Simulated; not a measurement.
**Sn2SeO (model structure) sheet: optical absorption**

Wanted: the polarisability per area and the absorbance of a Sn2SeO (model structure) sheet. The cell was made here by substitution or stacking, whether or not such a phase is known.

Calculated with an electronic-structure code; DFT, PBE, plane-wave PAW, default files, scalar-relativistic, independent-particle optical response without local fields.

### Step 1. Starting point

The cell holds 4 atoms: 2 Sn, 1 Se and 1 O. Its edges and angles: a = 4.327 Å, b = 3.757 Å, c = 29.350 Å, α = 90.0°, β = 90.0°, γ = 90.0°. All S replaced by O in a single layer of Sn2SeS. Vacuum lies along c. The height across the vacuum is the one that the program set for its solve, not the one typed.

### Step 2. Relaxation

Spectra hang on bond lengths, so the cell is first brought to its minimum.

This step: DFT, PBE, plane-wave PAW, default files, scalar-relativistic, relaxation.

Contents of input.yaml:

```yaml
crystal:
  lattice:
    - [4.32715422, 0.0, 0.0]
    - [0.0, 3.75668975, 0.0]
    - [0.0, 0.0, 18.98312964]
  atoms:
    - { symbol: Sn, position: [0.0, 0.0, 0.42690976] }
    - { symbol: Sn, position: [0.53604503, 0.5, 0.57309024] }
    - { symbol: Se, position: [0.39821977, 0.5, 0.44060383] }
    - { symbol: O, position: [0.89690045, 0.0, 0.55321112] }
  periodic: [true, true, false]
kpoints:
  mp_grid: { grid: [6, 7, 1] }
scf:
  occupations: { method: fermi_dirac, width: 0.05 }
hamiltonian:
  xc: pbe
  pseudopotentials: { kind: paw }
output:
  forces: true
  stress: true
relax:
  f_tol: 0.02
  max_steps: 50
  cell: {}
```

Command:

```
> dft run input.yaml --threads 4 --pin off --max-ram 8192MiB --backend cpu --events-out ev --progress --plain --runs-dir out
```

Numbers of over 12 decimals in the logs are rounded to 6 here.

What it wrote:

```text
Warning: crystal.periodic: the lattice vector that does not repeat stood 0.000° off the slab's normal, 18.983 Å along it as the deck builds it. The run solves the slab on a vector along the normal, 29.350 Å long, with every atom where it was (on the deck's vector they left 16.21 Å outside them, and the widest stretch free of ions among them is 2.14 Å). A fractional position that the run reports is one of the run's ce [...]
crystal.periodic: the lattice vector that does not repeat stood 0.000° off the slab's normal, 18.983 Å along it as the deck builds it. The run solves the slab on a vector along the normal, 29.350 Å long, with every atom where it was (on the deck's vector they left 16.21 Å outside them, and the widest stretch free of ions among them is 2.14 Å). A fractional position that the run reports is one of the run's cell, which [...]
Engine: dft, x86_64-unknown-linux-gnu
Pseudopotentials: kind: paw
Pseudopotential: Sn, paw, valence charge 14, recommended cutoff 420 eV (normal), Sn.paw
Pseudopotential: Se, paw, valence charge 16, recommended cutoff 420 eV (normal), Se.paw
Pseudopotential: O, paw, valence charge 6, recommended cutoff 420 eV (normal), O.paw
Functional definition: PBE
  parameter kappa = 0.804
  parameter beta = 0.066725
  exchange = pbe_x(kappa = kappa, mu = beta*pi^2/3)
  correlation = pbe_c(beta = beta)
Crystal: 4 atoms, lattice volume = 477.106 Å³
Basis set: ecut = 420 eV, 9357 PW (Γ), exchange–correlation on 60×54×400 points (8 copies of the dense FFT grid, shifted against one another)
Bands: 30, of which v1, the nominal top of the filled ones, is band 25 counted from 1 (24 counted from 0)
Symmetry: 2 space group operations
Space group: Pm (ITA 6), of the structure as read, at distance tolerance 7.8e-5 Å
k-points: 16 of 42 (time reversal used)
Non-local potential: Sn, projectors of the file, l = 0: 2, l = 1: 2, l = 2: 2, l = 3: 2
Non-local potential: Se, projectors of the file, l = 0: 2, l = 1: 2, l = 2: 3, l = 3: 1
Non-local potential: O, projectors of the file, l = 0: 2, l = 1: 2, l = 2: 1
PAW form: soft (Blöchl's): semilocal exchange-correlation on the pseudo side does not see the compensation charge
PAW one-centre angular grid: Sn, 590 points (default); XC on 64 Gauss nodes
PAW one-centre angular grid: Se, 590 points (default); XC on 64 Gauss nodes
PAW one-centre angular grid: O, 110 points (default); XC on 64 Gauss nodes
Initial density: superposition of atomic densities (neutral atoms: chi_scale 0, normalization atom), corrected by the library's trained network
Initial wavefunctions: pseudopotential atomic-orbital guess
Functional: x = pbe(κ = 0.804, μ = 0.219515), c = pbe(β = 0.066725)
SCF iter   1: F=—  HF=-18084.206728 eV  |F-HF|=—  |Δ(HF+E_count)|=         —  Δρ=1.46e-3  dr2=2.09e-2  ethr=1.77e-3  ⟨swp⟩=11.7  Hψ=3100  notcnv=0
preconditioner: auto → Resta (q_TF=auto, 1.873 Å⁻¹)  ε∞=1.4  [insulator: Δε(μ)=1.180 eV  Ē_g=16.630 eV  σ=0.050 eV  W_gap=1.00  n_scr=52 (ndim 8)  ℏωp=10.8 eV  f_vac=0.768  D(μ)=0.00/eV (n_scr^D=0)  ε∞_Penn≈1.4  vacuum switching on, ρ_ref=2.0e-2 e/Å³]
SCF iter   2: F=—  HF=-18084.208299 eV  |F-HF|=—  |Δ(HF+E_count)|=   1.57e-3  Δρ=2.02e-3  dr2=4.49e-2  ethr=4.19e-5  ⟨swp⟩=3.1  Hψ=1122  notcnv=0  defer=7
SCF iter   3: F=—  HF=-18084.203834 eV  |F-HF|=—  |Δ(HF+E_count)|=   4.47e-3  Δρ=8.92e-4  dr2=8.57e-3  ethr=4.19e-5  ⟨swp⟩=3.0  Hψ=771  notcnv=0  defer=7
SCF iter   4: F=—  HF=-18084.202984 eV  |F-HF|=—  |Δ(HF+E_count)|=   8.50e-4  Δρ=2.59e-4  dr2=2.78e-4  ethr=1.71e-5  ⟨swp⟩=2.5  Hψ=649  notcnv=0  defer=7
SCF iter   5: F=—  HF=-18084.203071 eV  |F-HF|=—  |Δ(HF+E_count)|=   8.70e-5  Δρ=8.18e-5  dr2=9.57e-5  ethr=5.56e-7  ⟨swp⟩=3.0  Hψ=929  notcnv=0  defer=7
SCF iter   6: F=—  HF=-18084.202934 eV  |F-HF|=—  |Δ(HF+E_count)|=   1.37e-4  Δρ=5.02e-5  dr2=1.23e-5  ethr=1.91e-7  ⟨swp⟩=2.6  Hψ=636  notcnv=0  defer=7
SCF iter   7: F=—  HF=-18084.202935 eV  |F-HF|=—  |Δ(HF+E_count)|=   1.13e-6  Δρ=1.77e-5  dr2=1.08e-6  ethr=2.45e-8  ⟨swp⟩=3.2  Hψ=902  notcnv=0  defer=7
SCF iter   8: F=—  HF=-18084.202937 eV  |F-HF|=—  |Δ(HF+E_count)|=   1.46e-6  Δρ=4.82e-6  dr2=1.05e-7  ethr=2.15e-9  ⟨swp⟩=3.0  Hψ=946  notcnv=0  defer=7
SCF iter   9: F=-18084.202937 eV  HF=-18084.202937 eV  |F-HF|=6.59e-9  |Δ(HF+E_count)|=   1.12e-7  Δρ=1.55e-6  dr2=1.10e-8  ethr=2.00e-10  ⟨swp⟩=6.3  Hψ=1963  notcnv=0
SCF 1 converged in 9 iterations: F = -18084.202937 eV  dr2 = 1.10e-8
  greatest PAW one-centre occupation: 1.000 electrons in one spin orbital (limit 2), on the Se atom at site 2 (counted from 0), in its partial waves of l = 2
relax step   1: F+E_penalty+E_count = -18084.20293680 eV  Δ(F+E_penalty+E_count) = +0.000e0 eV  max|allowed force component| = 1.899e0 eV/Å  Δτ_max = 0.0000 Å  P = +1.763 N/m  Ω = 477.106 Å³  fix = [c, alpha, beta]  reactions: c +0.000 N/m; beta -0.000 N/m/rad  (9 SCF iters, dr2 threshold 1.00e-7 eV, accepted)
Crystal: 4 atoms, lattice volume = 479.619 Å³
Basis set: ecut = 420 eV, 9429 PW (Γ), exchange–correlation on 60×54×400 points (8 copies of the dense FFT grid, shifted against one another)
Initial density: handed on by an earlier stage of this run
Initial wavefunctions: those handed on with the density
iter 1 solved again at ethr=8.80e-4 eV; its pass at ethr=3.10e-3 eV (dr2=4.40e-1 eV) is discarded
SCF iter   1: F=—  HF=-18085.000675 eV  |F-HF|=—  |Δ(HF+E_count)|=         —  Δρ=6.45e-3  dr2=4.39e-1  ethr=8.80e-4  ⟨swp⟩=1.9  Hψ=3519  notcnv=0
preconditioner: auto → Resta (q_TF=auto, 1.872 Å⁻¹)  ε∞=1.4  [insulator: Δε(μ)=0.919 eV  Ē_g=16.717 eV  σ=0.050 eV  W_gap=1.00  n_scr=52 (ndim 8)  ℏωp=10.7 eV  f_vac=0.767  D(μ)=0.00/eV (n_scr^D=0)  ε∞_Penn≈1.4  vacuum switching on, ρ_ref=2.0e-2 e/Å³]
SCF iter   2: F=—  HF=-18085.020646 eV  |F-HF|=—  |Δ(HF+E_count)|=   2.00e-2  Δρ=4.69e-3  dr2=8.97e-1  ethr=8.78e-4  ⟨swp⟩=5.5  Hψ=1265  notcnv=0  defer=3
SCF iter   3: F=—  HF=-18084.921321 eV  |F-HF|=—  |Δ(HF+E_count)|=   9.93e-2  Δρ=2.50e-3  dr2=4.66e-2  ethr=8.78e-4  ⟨swp⟩=4.3  Hψ=1074  notcnv=0  defer=2
SCF iter   4: F=—  HF=-18084.917603 eV  |F-HF|=—  |Δ(HF+E_count)|=   3.72e-3  Δρ=2.21e-3  dr2=2.48e-2  ethr=9.33e-5  ⟨swp⟩=3.5  Hψ=876  notcnv=0  defer=1
SCF iter   5: F=—  HF=-18084.914488 eV  |F-HF|=—  |Δ(HF+E_count)|=   3.11e-3  Δρ=4.48e-4  dr2=8.57e-4  ethr=4.97e-5  ⟨swp⟩=2.7  Hψ=758  notcnv=0  defer=1
SCF iter   6: F=—  HF=-18084.914492 eV  |F-HF|=—  |Δ(HF+E_count)|=   3.83e-6  Δρ=1.76e-4  dr2=1.32e-4  ethr=1.71e-6  ⟨swp⟩=3.6  Hψ=974  notcnv=0  defer=1
[...]
relax step  11: F+E_penalty+E_count = -18085.18890455 eV  Δ(F+E_penalty+E_count) = -3.374e-3 eV  max|allowed force component| = 4.101e-2 eV/Å  Δτ_max = 0.0354 Å  P = +0.249 N/m  Ω = 527.223 Å³  energy of the carried Pulay correction = -1.280e-3 eV  fix = [c, alpha, beta]  reactions: c +0.000 N/m; beta -0.000 N/m/rad  (8 SCF iters, dr2 threshold 1.43e-7 eV, accepted)
relax step  12: F+E_penalty+E_count = -18085.18928890 eV  Δ(F+E_penalty+E_count) = -3.843e-4 eV  max|allowed force component| = 2.580e-2 eV/Å  Δτ_max = 0.0134 Å  P = +0.165 N/m  Ω = 531.948 Å³  energy of the carried Pulay correction = -2.370e-3 eV  fix = [c, alpha, beta]  reactions: c +0.000 N/m; beta -0.000 N/m/rad  (7 SCF iters, dr2 threshold 1.25e-7 eV, accepted)
relax step  13: F+E_penalty+E_count = -18085.18777434 eV  Δ(F+E_penalty+E_count) = +1.515e-3 eV  max|allowed force component| = 4.878e-2 eV/Å  Δτ_max = 0.0164 Å  P = -0.014 N/m  Ω = 538.358 Å³  energy of the carried Pulay correction = -3.911e-3 eV  fix = [c, alpha, beta]  reactions: c -0.000 N/m; beta -0.000 N/m/rad  (8 SCF iters, dr2 threshold 5.25e-8 eV, accepted)
relax step  14: F+E_penalty+E_count = -18085.18894575 eV  Δ(F+E_penalty+E_count) = -1.171e-3 eV  max|allowed force component| = 1.327e-2 eV/Å  Δτ_max = 0.0094 Å  P = -0.003 N/m  Ω = 536.684 Å³  energy of the carried Pulay correction = -3.505e-3 eV  fix = [c, alpha, beta]  reactions: c -0.000 N/m; beta -0.000 N/m/rad  (7 SCF iters, dr2 threshold 1.49e-7 eV, accepted)
relax step  15: F+E_penalty+E_count = -18085.19352324 eV  Δ(F+E_penalty+E_count) = -4.577e-3 eV  max|allowed force component| = 1.349e-2 eV/Å  Δτ_max = 0.0000 Å  P = +0.014 N/m  Ω = 536.684 Å³  fix = [c, alpha, beta]  reactions: c -0.000 N/m; beta -0.000 N/m/rad  stress off target by 5.57e-2 N/m on what of the cell is left free  SCF on the basis re-selected at this cell (its energy is not comparable with the rows above)  (9 SCF iters)
relax step  16: F+E_penalty+E_count = -18085.19356641 eV  Δ(F+E_penalty+E_count) = -4.317e-5 eV  max|allowed force component| = 2.093e-2 eV/Å  Δτ_max = 0.0076 Å  P = -0.005 N/m  Ω = 538.144 Å³  energy of the carried Pulay correction = -3.010e-4 eV  fix = [c, alpha, beta]  reactions: c -0.000 N/m; beta +0.000 N/m/rad  (8 SCF iters, dr2 threshold 4.75e-9 eV, accepted)
relax step  17: F+E_penalty+E_count = -18085.19212467 eV  Δ(F+E_penalty+E_count) = +1.442e-3 eV  max|allowed force component| = 8.568e-2 eV/Å  Δτ_max = 0.0176 Å  P = +0.054 N/m  Ω = 542.485 Å³  energy of the carried Pulay correction = -1.221e-3 eV  fix = [c, alpha, beta]  (8 SCF iters, dr2 threshold 2.74e-8 eV, rejected (line search))
relax step  18: F+E_penalty+E_count = -18085.19328084 eV  Δ(F+E_penalty+E_count) = +2.856e-4 eV  max|allowed force component| = 1.137e-2 eV/Å  Δτ_max = 0.0082 Å  P = +0.015 N/m  Ω = 540.161 Å³  energy of the carried Pulay correction = -7.234e-4 eV  fix = [c, alpha, beta]  reactions: c +0.000 N/m; beta +0.000 N/m/rad  (10 SCF iters, accepted)
iter 1 solved again at ethr=4.82e-7 eV; its pass at ethr=3.10e-3 eV (dr2=2.41e-4 eV) is discarded
SCF iter   1: F=—  HF=-18085.190516 eV  |F-HF|=—  |Δ(HF+E_count)|=         —  Δρ=8.27e-5  dr2=1.12e-6  ethr=4.82e-7  ⟨swp⟩=5.4  Hψ=4453  notcnv=0
preconditioner: auto → Resta (q_TF=auto, 1.835 Å⁻¹)  ε∞=1.4  [insulator: Δε(μ)=1.418 eV  Ē_g=16.683 eV  σ=0.050 eV  W_gap=1.00  n_scr=56 (ndim 8)  ℏωp=10.1 eV  f_vac=0.773  D(μ)=0.00/eV (n_scr^D=0)  ε∞_Penn≈1.4  vacuum switching on, ρ_ref=2.0e-2 e/Å³]
SCF iter   2: F=—  HF=-18085.192807 eV  |F-HF|=—  |Δ(HF+E_count)|=   2.29e-3  Δρ=4.14e-5  dr2=3.94e-7  ethr=2.24e-9  ⟨swp⟩=4.0  Hψ=1173  notcnv=0
SCF iter   3: F=—  HF=-18085.193821 eV  |F-HF|=—  |Δ(HF+E_count)|=   1.01e-3  Δρ=1.69e-5  dr2=4.91e-7  ethr=7.88e-10  ⟨swp⟩=3.1  Hψ=746  notcnv=0
SCF iter   4: F=—  HF=-18085.194097 eV  |F-HF|=—  |Δ(HF+E_count)|=   2.76e-4  Δρ=3.79e-6  dr2=1.05e-7  ethr=7.88e-10  ⟨swp⟩=2.9  Hψ=704  notcnv=0
SCF iter   5: F=—  HF=-18085.194123 eV  |F-HF|=—  |Δ(HF+E_count)|=   2.60e-5  Δρ=1.47e-6  dr2=6.16e-9  ethr=2.11e-10  ⟨swp⟩=2.8  Hψ=608  notcnv=0
SCF iter   6: F=—  HF=-18085.194128 eV  |F-HF|=—  |Δ(HF+E_count)|=   5.68e-6  Δρ=5.23e-7  dr2=1.38e-9  ethr=1.23e-11  ⟨swp⟩=3.2  Hψ=798  notcnv=0
SCF iter   7: F=—  HF=-18085.194130 eV  |F-HF|=—  |Δ(HF+E_count)|=   1.07e-6  Δρ=2.10e-7  dr2=1.40e-10  ethr=2.77e-12  ⟨swp⟩=2.8  Hψ=650  notcnv=0
SCF iter   8: F=—  HF=-18085.194130 eV  |F-HF|=—  |Δ(HF+E_count)|=   2.82e-7  Δρ=6.33e-8  dr2=2.58e-11  ethr=1.00e-12  ⟨swp⟩=3.2  Hψ=836  notcnv=0
SCF iter   9: F=-18085.194130 eV  HF=-18085.194130 eV  |F-HF|=5.82e-11  |Δ(HF+E_count)|=   5.69e-8  Δρ=1.67e-8  dr2=1.55e-12  ethr=1.00e-12  ⟨swp⟩=9.1  Hψ=2633  notcnv=0
SCF 19 converged in 9 iterations: F = -18085.194130 eV  dr2 = 1.55e-12
relax step  19: F+E_penalty+E_count = -18085.19412990 eV  Δ(F+E_penalty+E_count) = -8.491e-4 eV  max|allowed force component| = 1.141e-2 eV/Å  Δτ_max = 0.0000 Å  P = +0.018 N/m  Ω = 540.161 Å³  fix = [c, alpha, beta]  reactions: c +0.000 N/m; beta -0.000 N/m/rad  stress off target by 1.85e-2 N/m on what of the cell is left free  SCF on the basis re-selected at this cell (its energy is not comparable with the rows above)  (9 SCF iters)
basis re-selected at this cell: Δ(F+E_penalty+E_count) = -8.491e-4 eV, ΔP = +0.003 N/m vs the last step (what re-selecting the basis moved, of the pressure what is left beyond the Pulay correction that the steps carried, after the strain that the cell walked since its last selection, with what the two solves' SCF thresholds leave and, on support functions, any second-order correction that the steps lacked; it is no m [...]
SCF converged after 9 iterations
Free energy (F): -18085.194130 eV
Harris-Foulkes:  -18085.194130 eV  (|F-HF|=5.82e-11)
Internal energy: -18085.194130 eV  (E = F + TS)
E sigma→0 (E₀):  -18085.194130 eV
Entropy (-TS):   -0.000000 eV (-0.000 meV/atom)
Fermi energy:    -4.190540 eV
--- Per-component energies (eV) ---
  E_band       = -1233.353515
  E_kinetic    = 662.732612
  E_local      = -77401.570048  (includes V_loc(G=0)·N_el)
  E_nonlocal   = -613.000932
  E_hartree    = 38510.927948
  E_xc         = -942.640771
  E_vxc        = -383.003837  (∫ρ·V_xc dr)
  E_paw        = -10337.745247  (= ΣΔE_a)
  E_vpaw       = -520.369134  (= ΣTr[D̂ρ^β])
  E_aug_tail   = 0.001793  (compensation charges beyond the density's cutoff)
  E_ewald      = 32036.100515
  E_smearing   = -0.000000  (= −TS)
  E_closure    = -0.000000  (closes the sum)
  Σ components = -18085.194130   (vs F -18085.194130, Δ=0.00e0)
--- Forces (eV/Å), atoms counted from 1 ---
  atom   1  Sn     0.00262631     0.00000000    -0.01070533
  atom   2  Sn    -0.00789361     0.00000000    -0.00018027
  atom   3  Se    -0.00614680     0.00000000     0.00672753
  atom   4  O      0.01141382     0.00000000     0.00415797
  max |Σ_I F_I| component: 2.71e-7 eV/Å
--- 2D stress c σ (N/m, compression-positive) ---
        0.018468       0.000000       0.000000
        0.000000       0.016924       0.000000
        0.000000       0.000000       0.000000
  P = ½ c Tr σ = 0.0177 N/m
--- Relaxed structure (16 steps of the walk, 15 accepted, 3 SCFs on fresh bases) ---
  F+E_penalty+E_count = -18085.19412990 eV   max|allowed force component| = 1.141e-2 eV/Å   (the final SCF, on the basis selected at the relaxed cell)
  cell:  # Å, volume = 540.1610 Å³
    - [4.916237, 0, 0]
    - [0, 3.743548, 0]
    - [0, 0, 29.349926]
  atoms:
    - { symbol: Sn, position: [-0.024672, -2.272209780406824e-18, 0.278739] }
    - { symbol: Sn, position: [0.641173, 0.500000, 0.372158] }
    - { symbol: Se, position: [0.375239, 0.500000, 0.290172] }
    - { symbol: O, position: [0.839426, 8.072617282521755e-18, 0.348503] }
```

It took 34 s on 4 threads of AMD EPYC 9R45, shared host; peak memory 0.97 GiB; 2.1 min of CPU time.

With the open boundary the program solves in a cell lengthened to 29.3 Å along the normal; volumes below are of that cell.

Relaxation path:

| step | energy less that of the first step (eV) | largest force component (eV/Å) | volume (Å³) |
| --- | --- | --- | --- |
| 1 | 0.0000 | 1.8991 | 477.11 |
| 2 | -0.7115 | 0.9363 | 479.62 |
| 3 | -0.8619 | 0.4848 | 484.63 |
| 4 | -0.9323 | 0.1171 | 499.21 |
| 5 | -0.9499 | 0.0764 | 509.26 |
| 6 | -0.9585 | 0.0628 | 521.66 |
| 7 | -0.9612 | 0.0577 | 521.50 |
| 8 | -0.9621 | 0.0394 | 521.36 |
| 9 | -0.9633 | 0.0155 | 521.38 |
| 10* | -0.9826 | 0.0148 | 521.38 |
| 11 | -0.9860 | 0.0410 | 527.22 |
| 12 | -0.9864 | 0.0258 | 531.95 |
| 13 | -0.9848 | 0.0488 | 538.36 |
| 14 | -0.9860 | 0.0133 | 536.68 |
| 15* | -0.9906 | 0.0135 | 536.68 |
| 16 | -0.9906 | 0.0209 | 538.14 |
| 17 | -0.9892 | 0.0857 | 542.48 |
| 18 | -0.9903 | 0.0114 | 540.16 |
| 19* | -0.9912 | 0.0114 | 540.16 |

Relaxation steps marked * repeat the geometry before them on a plane-wave basis chosen anew for their cell, so energy and pressure can jump there. Relaxation step 17 was tried and not accepted.

Forces are held to the 2 operations that the run works with; a distortion that breaks them can't arise in this run.

| cell as run | before | after | change |
| --- | --- | --- | --- |
| a (Å) | 4.327 | 4.916 | +13.6 % |
| b (Å) | 3.757 | 3.744 | -0.3 % |

The atoms that moved most (Å, along periodic axes as changes of fractional coordinates times the final cell, across vacuum about the mean position):

| atom | dx | dy | dz | length |
| --- | --- | --- | --- | --- |
| Sn2 | 0.517 | 0.000 | 0.044 | 0.519 |
| O4 | -0.283 | 0.000 | -0.273 | 0.393 |
| Se3 | -0.113 | 0.000 | 0.153 | 0.190 |
| Sn1 | -0.121 | 0.000 | 0.077 | 0.144 |

The relaxed structure:

```xyz
4
Lattice="4.9162 0.0000 0.0000 0.0000 3.7435 0.0000 0.0000 0.0000 29.3499" Properties=species:S:1:pos:R:3
Sn   -0.1213    0.0000    8.1810
Sn    3.1522    1.8718   10.9228
Se    1.8448    1.8718    8.5165
O     4.1268    0.0000   10.2285
```

The relaxation ends with a largest force component of 0.011 eV/Å.

(Part 1 of 2 ends here.)

[Logs are printed without paths, hosts, clocks, repeated set-up lines and the standing remarks that a program may print on its own settings, such as how far it seeks lower states.]

[Hosts, paths, dates, database ids (printed as entryN), source tags and the programs' standing remarks are cut or masked in the printed files.]
